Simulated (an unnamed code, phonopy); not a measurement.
# Quasi-harmonic thermodynamics of CdO (Monteponite, Fm-3m)

How much does CdO (Monteponite) expand with temperature?

Measurements to reproduce:
- heat capacity C_P per formula unit 43.7 J/mol/K near room temperature (given in “High-Throughput Prediction of Finite-Temperature Properties using the Quasi-Harmonic Approximation”, 2016, arXiv:1603.06924)

Method: DFT LDA, scalar-relativistic, plane waves, PAW, in the first sound run; inputs show where later runs differ, in the unnamed code.

Most raw output is cut from this account.

### 1. The starting structure

The structure is cubic, space group Fm-3m (No. 225). Conventional cell: a = 4.699 Å, b = 4.699 Å, c = 4.699 Å, α = 90.00°, β = 90.00°, γ = 90.00°. Nearest to Cd lie 6 O at 2.35 Å. O has 6 Cd at 2.35 Å nearest. Farther neighbours and most contacts between anions are not listed.

### 2. A first coarse run

A cheap single point shows whether the cell is a metal or an insulator and how far it is from rest; that sets the k-mesh and the occupations of what follows.

Input file input.yaml:

```yaml
crystal:
  lattice:
    - [0.0, 2.3495, 2.3495]
    - [2.3495, 0.0, 2.3495]
    - [2.3495, 2.3495, 0.0]
  atoms:
    - { symbol: Cd, position: [0.0, 0.0, 0.0] }
    - { symbol: O, position: [0.5, 0.5, 0.5] }
kpoints:
  mp_grid: { grid: [6, 6, 6] }
hamiltonian:
  xc: lda
scf:
  occupations: { method: gaussian, width: 0.1 }
  lower_state_search: "off"
output:
  forces: true
  stress: true
  eigenvalues: true
```

Launch:

```
> dft run input.yaml --threads 8 --pin off --max-ram 16384MiB --backend cpu --events-out ev --progress --plain --runs-dir out
```

It took 0.31 s on 8 threads of Arm Neoverse V2, shared host; peak memory 0.26 GiB; 0.86 s of CPU time.

Numbers from this step:

| Quantity | Value |
| --- | --- |
| pressure | -6.091 GPa |
| volume per atom | 12.97 Å³/atom |
| gap on the k-mesh | 0 eV |

The start is under -6.1 GPa at this level and looks like a metal on this mesh.

### 3. Finding the static equilibrium

The vibrations must be taken about the equilibrium of this functional, not about the starting cell, so the structure is relaxed.

input.yaml, as its differences from that of step 2:

```diff
@@ -9,3 +9,3 @@
 kpoints:
-  mp_grid: { grid: [6, 6, 6] }
+  mp_grid: { grid: [16, 16, 16] }
 hamiltonian:
@@ -19 +19,6 @@
   eigenvalues: true
+relax:
+  adjacent_minimum: "off"
+  f_tol: 0.005
+  max_steps: 80
+  cell: { stress_tol: 0.05 }
```

Elapsed: 4 s, on 8 threads; peak memory 0.37 GiB; 24 s of CPU time.

Relaxation path:

| step | energy less that of the first step (eV) | largest force component (eV/Å) | pressure (GPa) | volume (Å³) |
| --- | --- | --- | --- | --- |
| 1 | 0.0000 | 0.0000 | -6.13 | 25.94 |
| 2 | -0.0242 | 0.0000 | 1.86 | 24.64 |
| 3 | -0.0245 | 0.0000 | -0.13 | 24.93 |
| 4 | -0.0246 | 0.0000 | 0.00 | 24.91 |
| 5* | -0.0210 | 0.0000 | -0.21 | 24.91 |
| 6 | -0.0212 | 0.0000 | 0.00 | 24.88 |
| 7* | -0.0211 | 0.0000 | -0.01 | 24.88 |

Relaxation steps marked * repeat the geometry before them on a plane-wave basis chosen anew for their cell, so energy and pressure can jump there.

Forces are held to the 48 operations that the run works with; a distortion that breaks them can't arise in this run.

| conventional cell, symmetrised | before | after | change |
| --- | --- | --- | --- |
| a (Å) | 4.699 | 4.634 | -1.4 % |
| b (Å) | 4.699 | 4.634 | -1.4 % |
| c (Å) | 4.699 | 4.634 | -1.4 % |
| volume (Å³/atom) | 12.97 | 12.44 | -4.1 % |

The relaxed structure:

```xyz
2
Lattice="0.0000 2.3171 2.3171 2.3171 0.0000 2.3171 2.3171 2.3171 0.0000" Properties=species:S:1:pos:R:3 pbc="T T T"
Cd    0.0000    0.0000    0.0000
O     2.3171    2.3171    2.3171
```

This step gave:

| Item | Value |
| --- | --- |
| pressure | -0.005434 GPa |
| volume per atom | 12.44 Å³/atom |

The relaxation ends with a pressure of -0.01 GPa.

### 4. Relaxing to small residual forces and stress

The thresholds are tightened for a last relaxation ahead of the phonons, and where mesh or smearing change with them the cell follows.

input.yaml, the sections that differ from step 3:

```yaml
crystal:
  lattice:
    - [0.0, 2.3171301763, 2.3171301763]
    - [2.3171301763, 0.0, 2.3171301763]
    - [2.3171301763, 2.3171301763, 0.0]
  atoms:
    - { symbol: Cd, position: [0.0, 0.0, 0.0] }
    - { symbol: O, position: [0.5, 0.5, 0.5] }
scf:
  occupations: { method: methfessel_paxton, width: 0.2 }
  lower_state_search: "off"
relax:
  adjacent_minimum: "off"
  f_tol: 0.001
  max_steps: 60
  cell: { stress_tol: 0.01 }
# kpoints, hamiltonian, output: as in step 3
```

Elapsed: 1.7 s, on 8 threads; peak memory 0.36 GiB.

Little changed from the start: no atom moved by 0.005 Å and no cell edge by 0.1 %.

This step gave:

```
pressure : 0.005257 GPa
```

The residual pressure is 0.0053 GPa, small enough for phonons.

### 5. The quasi-harmonic study, q-mesh 2×2×2

Thermal expansion follows from how the free energy of the vibrations (and of the electrons in a metal) changes with strain, so the program makes strained cells, their phonons and a fit in one run.

input.yaml, the sections that differ from step 4:

```yaml
crystal:
  lattice:
    - [0.0, 2.3169478533, 2.3169478533]
    - [2.3169478533, 0.0, 2.3169478533]
    - [2.3169478533, 2.3169478533, 0.0]
  atoms:
    - { symbol: Cd, position: [0.0, 0.0, 0.0] }
    - { symbol: O, position: [0.5, 0.5, 0.5] }
output:
  eigenvalues: true
phonons:
  method: dfpt
  qmesh: [2, 2, 2]
  temperatures: { t_max: 1200.0, t_step: 50 }
  thermal_expansion: {}
# kpoints, hamiltonian, scf: as in step 4
# relax: removed
```

It took 3.9 min on 8 threads; peak memory 1.6 GiB; 27 min of CPU time.

This step gave:

```
pressure                                         : 0.003333 GPa
volume expansion coefficient at 298 K            : 39.96 1e-6/K
C_P at 298 K                                     : 23.05 J/mol-atom/K
entropy at 298 K                                 : 29.09 J/mol-atom/K
isothermal bulk modulus at 298 K                 : 148.5 GPa
Grüneisen parameter at 298 K                     : 2.003
volume at 298 K                                  : 12.62 Å³/atom
principal linear expansion coefficients at 298 K : 13.32, 13.32, 13.32 1e-6/K
```

Strained cells of the study; zero-point energy where phonons were solved; the pressures are stresses at a fixed cutoff and can carry an offset from the finite basis. Expansion cells, by row:

| cell | \|a\| (Å) | \|b\| (Å) | \|c\| (Å) | V (Å³/atom) | E - E_lowest (meV/atom) | pressure, compression positive (GPa) | gap (eV) | zero-point energy (meV/atom) |
| --- | --- | --- | --- | --- | --- | --- | --- | --- |
| 1 | 3.277 | 3.277 | 3.277 | 12.44 | 0 | -0.047 | - | - |
| 2 | 3.303 | 3.303 | 3.303 | 12.74 | 3.522 | -3.718 | - | - |
| 3 | 3.251 | 3.251 | 3.251 | 12.14 | 3.696 | 4.068 | - | - |
| 4 | 3.277 | 3.277 | 3.277 | 12.44 | 0.001 | -0.095 | - | 40.83 |
| 5 | 3.293 | 3.293 | 3.293 | 12.63 | 1.444 | -2.438 | - | 39.53 |
| 6 | 3.318 | 3.318 | 3.318 | 12.91 | 8.563 | -5.62 | - | 37.6 |
| 7 | 3.339 | 3.339 | 3.339 | 13.16 | 18.85 | -8.021 | - | 35.97 |
| 8 | 3.359 | 3.359 | 3.359 | 13.4 | 32.86 | -10.2 | - | 34.33 |
| 9 | 3.244 | 3.244 | 3.244 | 12.07 | 5.711 | 5.126 | - | - |
| 10 | 3.261 | 3.261 | 3.261 | 12.26 | 1.382 | 2.424 | - | - |
| 11 | 3.386 | 3.386 | 3.386 | 13.73 | 56.02 | -12.71 | - | - |

Quasi-harmonic; a, b, c are the run's own cell vectors. Expansion, by row:

| T (K) | a (Å) | b (Å) | c (Å) | alpha (deg) | beta (deg) | gamma (deg) | cell volume (Å³/cell) | alpha_a (1e-6/K) | alpha_b (1e-6/K) | alpha_c (1e-6/K) | alpha_V (1e-6/K) | C_P (J/mol-atom/K) | C_V (J/mol-atom/K) | S (J/mol-atom/K) | B_T (GPa) | B_S (GPa) | Grueneisen | extrapolation | fit error (1e-6/K) |
| --- | --- | --- | --- | --- | --- | --- | --- | --- | --- | --- | --- | --- | --- | --- | --- | --- | --- | --- | --- |
| 0 | 3.284 | 3.284 | 3.284 | 60 | 60 | 60 | 25.05 | 0 | 0 | 0 | 0 | 0 | 0 | 0 | 158.4 | 158.4 | - | 0 | 0 |
| 50 | 3.284 | 3.284 | 3.284 | 60 | 60 | 60 | 25.05 | 2.32 | 2.32 | 2.32 | 6.97 | 5.538 | 5.535 | 2.463 | 158.2 | 158.2 | 1.503 | 0 | 0.02 |
| 100 | 3.285 | 3.285 | 3.285 | 60 | 60 | 60 | 25.07 | 6.35 | 6.35 | 6.35 | 19.04 | 12.9 | 12.86 | 8.724 | 157.1 | 157.6 | 1.755 | 0 | 0.02 |
| 150 | 3.287 | 3.287 | 3.287 | 60 | 60 | 60 | 25.1 | 9.34 | 9.34 | 9.34 | 28.03 | 17.57 | 17.44 | 14.92 | 155.3 | 156.5 | 1.886 | 0 | 0.02 |
| 200 | 3.288 | 3.288 | 3.288 | 60 | 60 | 60 | 25.14 | 11.22 | 11.22 | 11.22 | 33.66 | 20.32 | 20.06 | 20.39 | 153.2 | 155.2 | 1.945 | 0 | 0.04 |
| 250 | 3.29 | 3.29 | 3.29 | 60 | 60 | 60 | 25.18 | 12.45 | 12.45 | 12.45 | 37.36 | 22 | 21.6 | 25.12 | 150.9 | 153.7 | 1.979 | 0 | 0.05 |
| 298.1 | 3.292 | 3.292 | 3.292 | 60 | 60 | 60 | 25.23 | 13.32 | 13.32 | 13.32 | 39.96 | 23.05 | 22.52 | 29.09 | 148.5 | 152.1 | 2.003 | 0 | 0.06 |
| 300 | 3.292 | 3.292 | 3.292 | 60 | 60 | 60 | 25.23 | 13.35 | 13.35 | 13.35 | 40.05 | 23.09 | 22.54 | 29.23 | 148.4 | 152 | 2.004 | 0 | 0.06 |
| 350 | 3.295 | 3.295 | 3.295 | 60 | 60 | 60 | 25.29 | 14.07 | 14.07 | 14.07 | 42.2 | 23.85 | 23.16 | 32.85 | 145.9 | 150.3 | 2.024 | 0 | 0.06 |
| 400 | 3.297 | 3.297 | 3.297 | 60 | 60 | 60 | 25.34 | 14.69 | 14.69 | 14.69 | 44.07 | 24.42 | 23.57 | 36.07 | 143.2 | 148.4 | 2.043 | 0 | 0.06 |
| 450 | 3.299 | 3.299 | 3.299 | 60 | 60 | 60 | 25.4 | 15.27 | 15.27 | 15.27 | 45.81 | 24.89 | 23.87 | 38.98 | 140.5 | 146.5 | 2.061 | 0 | 0.05 |
| 500 | 3.302 | 3.302 | 3.302 | 60 | 60 | 60 | 25.46 | 15.84 | 15.84 | 15.84 | 47.51 | 25.28 | 24.09 | 41.62 | 137.6 | 144.4 | 2.08 | 0 | 0.05 |
| 550 | 3.305 | 3.305 | 3.305 | 60 | 60 | 60 | 25.52 | 16.41 | 16.41 | 16.41 | 49.22 | 25.64 | 24.26 | 44.05 | 134.6 | 142.3 | 2.099 | 0 | 0.05 |
| 600 | 3.307 | 3.307 | 3.307 | 60 | 60 | 60 | 25.58 | 17 | 17 | 17 | 51.01 | 25.97 | 24.39 | 46.29 | 131.5 | 140.1 | 2.119 | 0 | 0.06 |
| 650 | 3.31 | 3.31 | 3.31 | 60 | 60 | 60 | 25.65 | 17.63 | 17.63 | 17.63 | 52.9 | 26.29 | 24.49 | 48.38 | 128.3 | 137.7 | 2.14 | 0 | 0.07 |
| 700 | 3.313 | 3.313 | 3.313 | 60 | 60 | 60 | 25.72 | 18.31 | 18.31 | 18.31 | 54.93 | 26.61 | 24.57 | 50.34 | 124.9 | 135.3 | 2.162 | 0 | 0.09 |
| 750 | 3.316 | 3.316 | 3.316 | 60 | 60 | 60 | 25.79 | 19.05 | 19.05 | 19.05 | 57.14 | 26.95 | 24.64 | 52.19 | 121.4 | 132.8 | 2.186 | 0 | 0.11 |
| 800 | 3.32 | 3.32 | 3.32 | 60 | 60 | 60 | 25.87 | 19.86 | 19.86 | 19.86 | 59.57 | 27.3 | 24.7 | 53.94 | 117.7 | 130.2 | 2.211 | 0 | 0.13 |
| 850 | 3.323 | 3.323 | 3.323 | 60 | 60 | 60 | 25.94 | 20.76 | 20.76 | 20.76 | 62.27 | 27.68 | 24.75 | 55.61 | 113.9 | 127.4 | 2.239 | 0 | 0.15 |
| 900 | 3.326 | 3.326 | 3.326 | 60 | 60 | 60 | 26.03 | 21.77 | 21.77 | 21.77 | 65.3 | 28.1 | 24.8 | 57.2 | 109.9 | 124.5 | 2.268 | 0 | 0.15 |
| 950 | 3.33 | 3.33 | 3.33 | 60 | 60 | 60 | 26.11 | 22.91 | 22.91 | 22.91 | 68.73 | 28.56 | 24.84 | 58.73 | 105.7 | 121.6 | 2.3 | 0 | 0.13 |
| 1000 | 3.334 | 3.334 | 3.334 | 60 | 60 | 60 | 26.21 | 24.22 | 24.22 | 24.22 | 72.67 | 29.09 | 24.87 | 60.21 | 101.3 | 118.4 | 2.335 | 0 | 0.1 |
| 1050 | 3.338 | 3.338 | 3.338 | 60 | 60 | 60 | 26.31 | 25.75 | 25.75 | 25.75 | 77.24 | 29.7 | 24.9 | 61.64 | 96.58 | 115.2 | 2.373 | 0 | 0.13 |
| 1100 | 3.343 | 3.343 | 3.343 | 60 | 60 | 60 | 26.41 | 27.54 | 27.54 | 27.54 | 82.63 | 30.41 | 24.93 | 63.04 | 91.63 | 111.8 | 2.415 | 0 | 0.37 |
| 1150 | 3.347 | 3.347 | 3.347 | 60 | 60 | 60 | 26.52 | 29.7 | 29.7 | 29.7 | 89.09 | 31.26 | 24.96 | 64.41 | 86.37 | 108.2 | 2.462 | 0 | 0.82 |
| 1200 | 3.353 | 3.353 | 3.353 | 60 | 60 | 60 | 26.65 | 32.34 | 32.34 | 32.34 | 97.02 | 32.3 | 24.99 | 65.76 | 80.73 | 104.4 | 2.515 | 0 | 1.76 |

Table of expansion coefficient by temperature; values in 1e-6/K:

| temperature (K) | volume | principal 1 |
| --- | --- | --- |
| 0 | 0 | 0 |
| 50 | 6.97 | 2.32 |
| 100 | 19.0 | 6.35 |
| 150 | 28.0 | 9.34 |
| 200 | 33.7 | 11.2 |
| 250 | 37.4 | 12.4 |
| 298 | 40.0 | 13.3 |
| 300 | 40.0 | 13.3 |
| 350 | 42.2 | 14.1 |
| 400 | 44.1 | 14.7 |
| 450 | 45.8 | 15.3 |
| 500 | 47.5 | 15.8 |
| 550 | 49.2 | 16.4 |
| 600 | 51.0 | 17 |
| 650 | 52.9 | 17.6 |
| 700 | 54.9 | 18.3 |
| 750 | 57.1 | 19.1 |
| 800 | 59.6 | 19.9 |
| 850 | 62.3 | 20.8 |
| 900 | 65.3 | 21.8 |
| 950 | 68.7 | 22.9 |
| 1000 | 72.7 | 24.2 |
| 1050 | 77.2 | 25.8 |
| 1100 | 82.6 | 27.5 |
| 1150 | 89.1 | 29.7 |
| 1200 | 97.0 | 32.3 |

At 298 K the volume expansion is 40.0 × 10⁻⁶/K and B_T is 149 GPa. The q-mesh is coarse, so this is a first estimate. The program raised the cutoff to 487.2 eV by itself: with no cutoff typed, the study takes about 1.16 times the default for its relaxations and scales it with the volume for the phonons.

### 6. Free-energy fit

This step: DFT LDA, scalar-relativistic, plane waves, PAW (phonopy 4.10.0).

This step gave:

* volume expansion coefficient at 300 K: 39.93 1e-6/K
* isothermal bulk modulus at 300 K: 148.5 GPa
* C_P at 300 K: 23.14 J/mol-atom/K
* Grüneisen parameter at 300 K: 2.001

Energy (each curve on its own zero) against volume; values in meV/atom:

| volume (Å³/atom) | static | F at 0 K | F at 300 K | F at 1200 K |
| --- | --- | --- | --- | --- |
| 12.441 | 0 | 3.22 | 6.75 | 24.6 |
| 12.629 | 1.44 | 3.35 | 5.6 | 16.6 |
| 12.913 | 8.56 | 8.51 | 8.65 | 9.01 |
| 13.156 | 18.9 | 17.1 | 15.3 | 5.98 |
| 13.403 | 32.9 | 29.5 | 25.4 | 5.53 |

Phonopy-qha, vinet fit of F(V) at each temperature. Qha vinet, by row:

| T (K) | fitted volume (Å³/atom) | alpha_V (1e-6/K) | B_T (GPa) | C_P (J/mol-atom/K) | Grueneisen |
| --- | --- | --- | --- | --- | --- |
| 100 | 12.54 | 18.48 | 157.1 | 12.69 | 1.705 |
| 150 | 12.55 | 27.47 | 155.3 | 17.54 | 1.85 |
| 200 | 12.57 | 33.34 | 153.2 | 20.36 | 1.928 |
| 250 | 12.59 | 37.18 | 150.9 | 22.05 | 1.972 |
| 300 | 12.62 | 39.93 | 148.5 | 23.14 | 2.001 |
| 350 | 12.64 | 42.12 | 146 | 23.9 | 2.024 |
| 400 | 12.67 | 44.01 | 143.3 | 24.47 | 2.044 |
| 450 | 12.7 | 45.77 | 140.5 | 24.92 | 2.064 |
| 500 | 12.73 | 47.49 | 137.6 | 25.31 | 2.084 |
| 550 | 12.76 | 49.22 | 134.6 | 25.66 | 2.104 |
| 600 | 12.79 | 51.03 | 131.5 | 25.99 | 2.125 |
| 650 | 12.82 | 52.94 | 128.2 | 26.31 | 2.147 |
| 700 | 12.86 | 55 | 124.8 | 26.64 | 2.17 |
| 750 | 12.9 | 57.24 | 121.3 | 26.97 | 2.195 |
| 800 | 12.93 | 59.7 | 117.6 | 27.32 | 2.222 |
| 850 | 12.97 | 62.43 | 113.8 | 27.7 | 2.251 |
| 900 | 13.01 | 65.48 | 109.8 | 28.12 | 2.282 |
| 950 | 13.06 | 68.91 | 105.6 | 28.59 | 2.316 |
| 1000 | 13.1 | 72.81 | 101.3 | 29.11 | 2.352 |
| 1050 | 13.15 | 77.27 | 96.78 | 29.71 | 2.392 |
| 1100 | 13.21 | 82.43 | 92.08 | 30.4 | 2.436 |
| 1150 | 13.26 | 88.45 | 87.18 | 31.21 | 2.484 |

The volume expansion coefficient by temperature; values in 1e-6/K:

| temperature (K) | phonopy-qha, Vinet | unnamed code's own study |
| --- | --- | --- |
| 100 | 18.5 | 19.0 |
| 150 | 27.5 | 28.0 |
| 200 | 33.3 | 33.7 |
| 250 | 37.2 | 37.4 |
| 300 | 39.9 | 40.0 |
| 350 | 42.1 | 42.2 |
| 400 | 44.0 | 44.1 |
| 450 | 45.8 | 45.8 |
| 500 | 47.5 | 47.5 |
| 550 | 49.2 | 49.2 |
| 600 | 51.0 | 51.0 |
| 650 | 52.9 | 52.9 |
| 700 | 55 | 54.9 |
| 750 | 57.2 | 57.1 |
| 800 | 59.7 | 59.6 |
| 850 | 62.4 | 62.3 |
| 900 | 65.5 | 65.3 |
| 950 | 68.9 | 68.7 |
| 1000 | 72.8 | 72.7 |
| 1050 | 77.3 | 77.2 |
| 1100 | 82.4 | 82.6 |
| 1150 | 88.5 | 89.1 |

The fit gives a volume expansion of 39.9 × 10⁻⁶/K at 300 K, against 40.0 at 298 K from the study itself, whose static fit uses more cells.

(Part 1 of 2 ends here.)

[Logs are printed without paths, hosts, clocks, repeated set-up lines and the standing remarks that a program may print on its own settings, such as how far it seeks lower states.]

[Hosts, paths, dates, database ids (printed as entryN), source tags and the programs' standing remarks are cut or masked in the printed files.]

[A step with changed settings may run another functional than the one named; its input shows which.]

[Pressures of single members of a volume series are the stress at the run's cutoff; with an incomplete basis they can lie off −dE/dV of the same runs, and they are not shown converged.]
